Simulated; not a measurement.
# MgSc (Pm-3m): phonon inputs changed, part 2 of 2

Aim: a phonon run on MgSc (Pm-3m) at the usual settings, then tests of other inputs against it.

DFT PBEsol, scalar-relativistic, plane waves, PAW.

So far, highest frequency on the path or at a solved wavevector (cm⁻¹): step 3 (the dispersion) 266; step 4 (q mesh 2×2×2, other threshold) 266.

## 5. Test: response accuracy low

The change under test: response accuracy low. The key sets when the response loops end. Against the base run the input also has a 2×2×2 q mesh.

Contents of input.yaml:

```yaml
crystal:
  lattice:
    - [3.5628400337, 0.0, 0.0]
    - [0.0, 3.5628400337, 0.0]
    - [0.0, 0.0, 3.5628400337]
  atoms:
    - { symbol: Mg, position: [0.0, 0.0, 0.0] }
    - { symbol: Sc, position: [0.5, 0.5, 0.5] }
kpoints:
  mp_grid: { grid: [12, 12, 12] }
hamiltonian:
  xc: pbesol
scf:
  occupations: { method: methfessel_paxton, width: 0.15 }
output:
  eigenvalues: true
phonons:
  method: dfpt
  qmesh: [2, 2, 2]
  temperatures: { t_max: 1000, t_step: 50 }
  qpath:
    path:
      - [[0.0, 0.0, 0.0], [0.0, 0.5, 0.0], [0.5, 0.5, 0.0], [0.0, 0.0, 0.0], [0.5, 0.5, 0.5], [0.0, 0.5, 0.0]]
      - [[0.5, 0.5, 0.5], [0.5, 0.5, 0.0]]
    npoints: 10
  response_accuracy: low
```

Run with:

```console
$ dft run input.yaml --threads 4 --pin off --max-ram 7168MiB --backend cpu --events-out ev --progress --plain --runs-dir out
```

Numbers of over 12 decimals in the logs are rounded to 6 here.

Output:

```text
[...]
Crystal: 2 atoms, lattice volume = 45.226 Å³
Basis set: ecut = 420 eV, 895 PW (Γ), exchange–correlation on 48×48×48 points (8 copies of the dense FFT grid, shifted against one another)
Bands: 15, of which v1, the nominal top of the filled ones, is band 11 counted from 1 (10 counted from 0)
Symmetry: 48 space group operations
k-points: 84 of 1728
[...]
SCF iter   1: F=—  HF=-4023.486668 eV  |F-HF|=—  |Δ(HF+E_count)|=         —  Δρ=4.28e-3  dr2=9.03e-3  ethr=1.77e-3  ⟨swp⟩=4.9  Hψ=5499  notcnv=0
[...]
SCF iter   8: F=-4023.482661 eV  HF=-4023.482661 eV  |F-HF|=4.55e-13  |Δ(HF+E_count)|=  7.50e-11  S|Δr|=    0.00e0  Δρ=5.19e-8  dr2=5.61e-13  ethr=1.00e-12  ⟨swp⟩=6.0  Hψ=5117  notcnv=0
SCF 1 converged in 8 iterations: F = -4023.482661 eV  dr2 = 5.61e-13
[...]
SCF converged after 8 iterations
[...]
Free energy (F): -4023.482661 eV
[...]
Internal energy: -4023.480587 eV  (E = F + TS)
E sigma→0 (E₀):  -4023.482143 eV
Entropy (-TS):   -0.002074 eV (-1.037 meV/atom)
Fermi energy:    7.756360 eV
[...]
--- Band table (eV; the first three rows and the last of 84) ---
  k-point 0: bands = [... 7 lower, -20.4285, 1.7363, 7.6301, 7.6301, 10.2297, 10.2297, 10.2297, 13.0738]
  k-point 1: bands = [... 7 lower, -20.4280, 1.8268, 7.6031, 7.6660, 10.1143, 10.1143, 10.2387, 12.6206]
  k-point 2: bands = [... 7 lower, -20.4266, 2.0951, 7.4652, 7.7677, 9.8463, 9.8463, 10.2635, 11.8272]
  k-point 83: bands = [... 7 lower, -20.5007, 6.7814, 6.7814, 6.7814, 10.7963, 10.7963, 10.7963, 10.9907]
[...]
ASR residual: 4.248e-5 → 0.000e0 eV/Å²; symmetrization residual: 3.286e-5 eV/Å²
  ASR residual per site (eV/Å²): 3.55e-5 4.25e-5
  Γ frequencies (cm⁻¹): 0.00 0.00 0.00 265.48 265.48 265.48
--- Phonons (arbitrary-q DFPT): 4 irreducible q on the 2×2×2 mesh ---
[...]
interpolated dispersion: 62 rows × 6 modes
[...]
```

The job ended after 62 s (4 threads of Arm Neoverse N1, shared host; peak memory 0.83 GiB; 4 min of CPU time).

Numbers from this step:

```
sum-rule residual before enforcement : 4.25e-5 eV/Å²
mean frequency                       : 177.3 cm⁻¹
```

Frequencies (cm⁻¹) solved at each irreducible wavevector; negative means imaginary. Frequencies by wavevector, by row:

```
q in reciprocal lattice units  star  mode 1  mode 2  mode 3  mode 4  mode 5  mode 6
                        0 0 0     1       0       0       0   265.5   265.5   265.5
                     0 0 -0.5     3   132.7   163.7   163.7   207.7   222.8   222.8
                  0 -0.5 -0.5     3    67.8    67.8   133.9   234.3   251.1   251.1
               -0.5 -0.5 -0.5     1   175.4   175.4   175.4   215.7   215.7   215.7
```

Patterns of degenerate modes are one choice out of their space. The modes at Γ (shares of kinetic energy by element, %):

```
mode  frequency (cm⁻¹)  symmetry  Mg %  Sc %
   1               0.0  acoustic    35    65
   2               0.0  acoustic    35    65
   3               0.0  acoustic    35    65
   4             265.5       T1u    65    35
   5             265.5       T1u    65    35
   6             265.5       T1u    65    35
```

With response accuracy low the modes at Γ move by less than 0.1 cm⁻¹.

## 6. Test: a typed displacement of 0.08 Å

The change under test: a typed displacement of 0.08 Å. A short step drowns in force noise and a long one picks up anharmonic terms. Against the base run the input also has finite displacements, to which this key belongs, in place of linear response, in a 2×2×2 supercell.

input.yaml: that of step 5 with these lines changed.

```diff
@@ -17,4 +17,4 @@
 phonons:
-  method: dfpt
-  qmesh: [2, 2, 2]
+  method: fd
+  supercell: [2, 2, 2]
   temperatures: { t_max: 1000, t_step: 50 }
@@ -25,2 +25,2 @@
     npoints: 10
-  response_accuracy: low
+  amplitude: 0.08
```

Output:

```text
Engine: dft, aarch64-unknown-linux-gnu
Pseudopotentials: kind: paw
Pseudopotential: Mg, paw, valence charge 10, recommended cutoff 420 eV (normal), Mg.paw
Pseudopotential: Sc, paw, valence charge 11, recommended cutoff 420 eV (normal), Sc.paw
Functional definition: PBEsol
  exchange = pbesol_x
  correlation = pbesol_c
Crystal: 16 atoms, lattice volume = 361.809 Å³
Basis set: ecut = 420 eV, 7075 PW (Γ), exchange–correlation on 96×96×96 points (8 copies of the dense FFT grid, shifted against one another)
Bands: 115, of which v1, the nominal top of the filled ones, is band 84 counted from 1 (83 counted from 0)
Symmetry: 384 space group operations
k-points: 20 of 216
Non-local potential: Mg, projectors of the file, l = 0: 3, l = 1: 2, l = 2: 1
Non-local potential: Sc, projectors of the file, l = 0: 3, l = 1: 2, l = 2: 3, l = 3: 1
PAW form: soft (Blöchl's): semilocal exchange-correlation on the pseudo side does not see the compensation charge
PAW frozen core: Mg, regenerated for the run's functional, and the local potential with it (the file was generated under x = pbe(κ = 0.804, μ = 0.219515), c = pbe(β = 0.066725))
PAW frozen core: Sc, regenerated for the run's functional, and the local potential with it (the file was generated under x = pbe(κ = 0.804, μ = 0.219515), c = pbe(β = 0.066725))
PAW one-centre angular grid: Mg, 110 points (default); XC on 64 Gauss nodes
PAW one-centre angular grid: Sc, 590 points (default); XC on 64 Gauss nodes
Initial density: handed on by an earlier stage of this run
Initial wavefunctions: those handed on with the density
Functional: x = pbesol(κ = 0.804, μ = 0.123457), c = pbesol(β = 0.046)
SCF iter   1: F=—  HF=-32187.861289 eV  |F-HF|=—  |Δ(HF+E_count)|=         —  Δρ=1.16e-7  dr2=2.26e-11  ethr=5.95e-12  ⟨swp⟩=2.8  Hψ=5476  notcnv=0
preconditioner: auto → Kerker (q_TF=auto, 2.401 Å⁻¹)  [metal: Δε(μ)=0.011 eV  Ē_g=3.428 eV  σ=0.150 eV  W_gap=0.06  n_scr=80 (ndim 8)  ℏωp=12.3 eV  f_vac=0.000  D(μ)=22.07/eV (n_scr^D=250)]
SCF iter   2: F=-32187.861289 eV  HF=-32187.861289 eV  |F-HF|=1.09e-11  |Δ(HF+E_count)|=  7.28e-12  S|Δr|=    0.00e0  Δρ=6.19e-8  dr2=7.92e-12  ethr=1.00e-12  ⟨swp⟩=2.6  Hψ=4186  notcnv=0
SCF 1 converged in 2 iterations: F = -32187.861289 eV  dr2 = 7.92e-12
[...]
phonons: the bands overlap, so this run is a metal and interpolates without the dipole-dipole term. If the crystal is really an insulator or semiconductor, its LO-TO splitting is missing
Symmetry: 6 space group operations
k-points: 32 of 216 (time reversal used)
[...]
SCF 2 converged in 8 iterations: F = -32187.847836 eV  dr2 = 4.53e-11
[...]
SCF 3 converged in 8 iterations: F = -32187.848409 eV  dr2 = 9.54e-11
the harmonic batch is solved at displacements of 0.04 Å and a dr2 threshold of 1.0e-9 eV too, to whose constants those of the typed 0.08 Å and 1.0e-9 eV are held (scf.occupations.method, Limitations)
[...]
```

Wall time 1.9 min (4 threads); peak memory 1.9 GiB.

The run was cut off at the time limit after its SCF cycle had converged; no result of it is taken.

The program's message: “Warning: RAYON”

## 7. Test: Methfessel-Paxton smearing 0.05 eV

The change under test: Methfessel-Paxton smearing 0.05 eV. Smearing changes how the states near the Fermi level or the gap screen a displacement. Against the base run the input also has a 2×2×2 q mesh.

input.yaml, the sections that differ from step 6:

```yaml
scf:
  occupations: { method: methfessel_paxton, width: 0.05 }
phonons:
  method: dfpt
  qmesh: [2, 2, 2]
  temperatures: { t_max: 1000, t_step: 50 }
  qpath:
    path:
      - [[0.0, 0.0, 0.0], [0.0, 0.5, 0.0], [0.5, 0.5, 0.0], [0.0, 0.0, 0.0], [0.5, 0.5, 0.5], [0.0, 0.5, 0.0]]
      - [[0.5, 0.5, 0.5], [0.5, 0.5, 0.0]]
    npoints: 10
# crystal, kpoints, hamiltonian, output: as in step 6
```

Output:

```text
[...]
Crystal: 2 atoms, lattice volume = 45.226 Å³
Basis set: ecut = 420 eV, 895 PW (Γ), exchange–correlation on 48×48×48 points (8 copies of the dense FFT grid, shifted against one another)
Bands: 15, of which v1, the nominal top of the filled ones, is band 11 counted from 1 (10 counted from 0)
Symmetry: 48 space group operations
k-points: 84 of 1728
[...]
SCF iter   1: F=—  HF=-4023.485849 eV  |F-HF|=—  |Δ(HF+E_count)|=         —  Δρ=4.21e-3  dr2=8.78e-3  ethr=1.77e-3  ⟨swp⟩=5.1  Hψ=5590  notcnv=0
[...]
SCF iter   8: F=-4023.481908 eV  HF=-4023.481908 eV  |F-HF|=9.09e-13  |Δ(HF+E_count)|=  1.32e-11  S|Δr|=    0.00e0  Δρ=4.17e-8  dr2=3.91e-13  ethr=1.00e-12  ⟨swp⟩=5.0  Hψ=4611  notcnv=0
SCF 1 converged in 8 iterations: F = -4023.481908 eV  dr2 = 3.91e-13
[...]
SCF converged after 8 iterations
[...]
Free energy (F): -4023.481908 eV
[...]
Internal energy: -4023.482047 eV  (E = F + TS)
E sigma→0 (E₀):  -4023.481943 eV
Entropy (-TS):   0.000139 eV (0.070 meV/atom)
Fermi energy:    7.757099 eV
[...]
--- Band table (eV; the first three rows and the last of 84) ---
  k-point 0: bands = [... 7 lower, -20.4287, 1.7365, 7.6300, 7.6300, 10.2293, 10.2293, 10.2293, 13.0740]
  k-point 1: bands = [... 7 lower, -20.4281, 1.8270, 7.6030, 7.6659, 10.1139, 10.1139, 10.2383, 12.6209]
  k-point 2: bands = [... 7 lower, -20.4267, 2.0953, 7.4651, 7.7676, 9.8460, 9.8460, 10.2631, 11.8274]
  k-point 83: bands = [... 7 lower, -20.5009, 6.7814, 6.7814, 6.7814, 10.7962, 10.7962, 10.7962, 10.9906]
[...]
ASR residual: 4.329e-5 → 0.000e0 eV/Å²; symmetrization residual: 2.370e-6 eV/Å²
  ASR residual per site (eV/Å²): 4.33e-5 3.10e-5
  Γ frequencies (cm⁻¹): 0.00 0.00 0.00 265.58 265.58 265.58
--- Phonons (arbitrary-q DFPT): 4 irreducible q on the 2×2×2 mesh ---
[...]
interpolated dispersion: 62 rows × 6 modes
[...]
```

Run time: 66 s. Hardware: 4 threads; peak memory 0.83 GiB.

Numbers from this step:

```
sum-rule residual before enforcement                       : 4.33e-5 eV/Å²
highest frequency on the path or at a solved wavevector    : 265.6 cm⁻¹
mean frequency                                             : 179.5 cm⁻¹
Debye temperature (second moment)                          : 355 K
logarithmic mean frequency                                 : 164.8 cm⁻¹
highest optical mode at the zone centre (no LO-TO term)    : 265.6 cm⁻¹
lowest optical zone-centre mode                            : 265.6 cm⁻¹
lowest mode on the q mesh (acoustic modes at Γ apart)      : 69.01 cm⁻¹
zero-point energy per atom                                 : 33.38 meV
heat capacity at 300 K                                     : 23.29 J/(mol atoms K)
vibrational entropy at 300 K                               : 31.66 J/(mol atoms K)
edges of the widest gap between branches, on path and mesh : 176.7, 207.1 cm⁻¹
```

Frequencies (cm⁻¹) solved at each irreducible wavevector; negative means imaginary. Frequencies by wavevector, by row:

```
q in reciprocal lattice units  star  mode 1  mode 2  mode 3  mode 4  mode 5  mode 6
                        0 0 0     1       0       0       0   265.6   265.6   265.6
                     0 0 -0.5     3   141.3   164.3   164.3   207.1   223.1   223.1
                  0 -0.5 -0.5     3      69      69   134.8   234.6   258.5   258.5
               -0.5 -0.5 -0.5     1   176.7   176.7   176.7   220.9   220.9   220.9
```

Patterns of degenerate modes are one choice out of their space. Modes at Γ, with each element's share of the kinetic energy:

```
mode  frequency (cm⁻¹)  symmetry  Mg %  Sc %
   1               0.0  acoustic    35    65
   2               0.0  acoustic    35    65
   3               0.0  acoustic    35    65
   4             265.6       T1u    65    35
   5             265.6       T1u    65    35
   6             265.6       T1u    65    35
```

With Methfessel-Paxton smearing 0.05 eV the modes at Γ move by up to 0.1 cm⁻¹.

## 8. Outcome

* highest optical mode at the zone centre (no LO-TO term), base: 265 cm⁻¹
* lowest optical zone-centre mode, base: 265 cm⁻¹
* highest optical mode at the zone centre (no LO-TO term), SCF threshold 1e-05 eV: 265 cm⁻¹
* lowest optical zone-centre mode, SCF threshold 1e-05 eV: 265 cm⁻¹
* highest optical mode at the zone centre (no LO-TO term), response accuracy low: 265 cm⁻¹
* lowest optical zone-centre mode, response accuracy low: 265 cm⁻¹
* highest optical mode at the zone centre (no LO-TO term), Methfessel-Paxton smearing 0.05 eV: 266 cm⁻¹
* lowest optical zone-centre mode, Methfessel-Paxton smearing 0.05 eV: 266 cm⁻¹

What this shows: With SCF threshold 1e-05 eV the modes at Γ move by less than 0.1 cm⁻¹. With response accuracy low the modes at Γ move by less than 0.1 cm⁻¹. With a typed displacement of 0.08 Å the run was stopped at its time limit after 114 s, which says nothing on the setting. With Methfessel-Paxton smearing 0.05 eV the modes at Γ move by up to 0.1 cm⁻¹. With no gap, or one that is small against the smearing, the frequencies hang on the k mesh and the smearing, most of all near Kohn anomalies. The phonon runs are without spin polarisation, although the cell has an odd electron count. These are harmonic frequencies at zero temperature: anharmonic shifts, linewidths and thermal expansion are left out.

[Logs are printed without paths, hosts, clocks, repeated set-up lines and the standing remarks that a program may print on its own settings, such as how far it seeks lower states.]

[Hosts, paths, dates, database ids (printed as entryN), source tags and the programs' standing remarks are cut or masked in the printed files.]
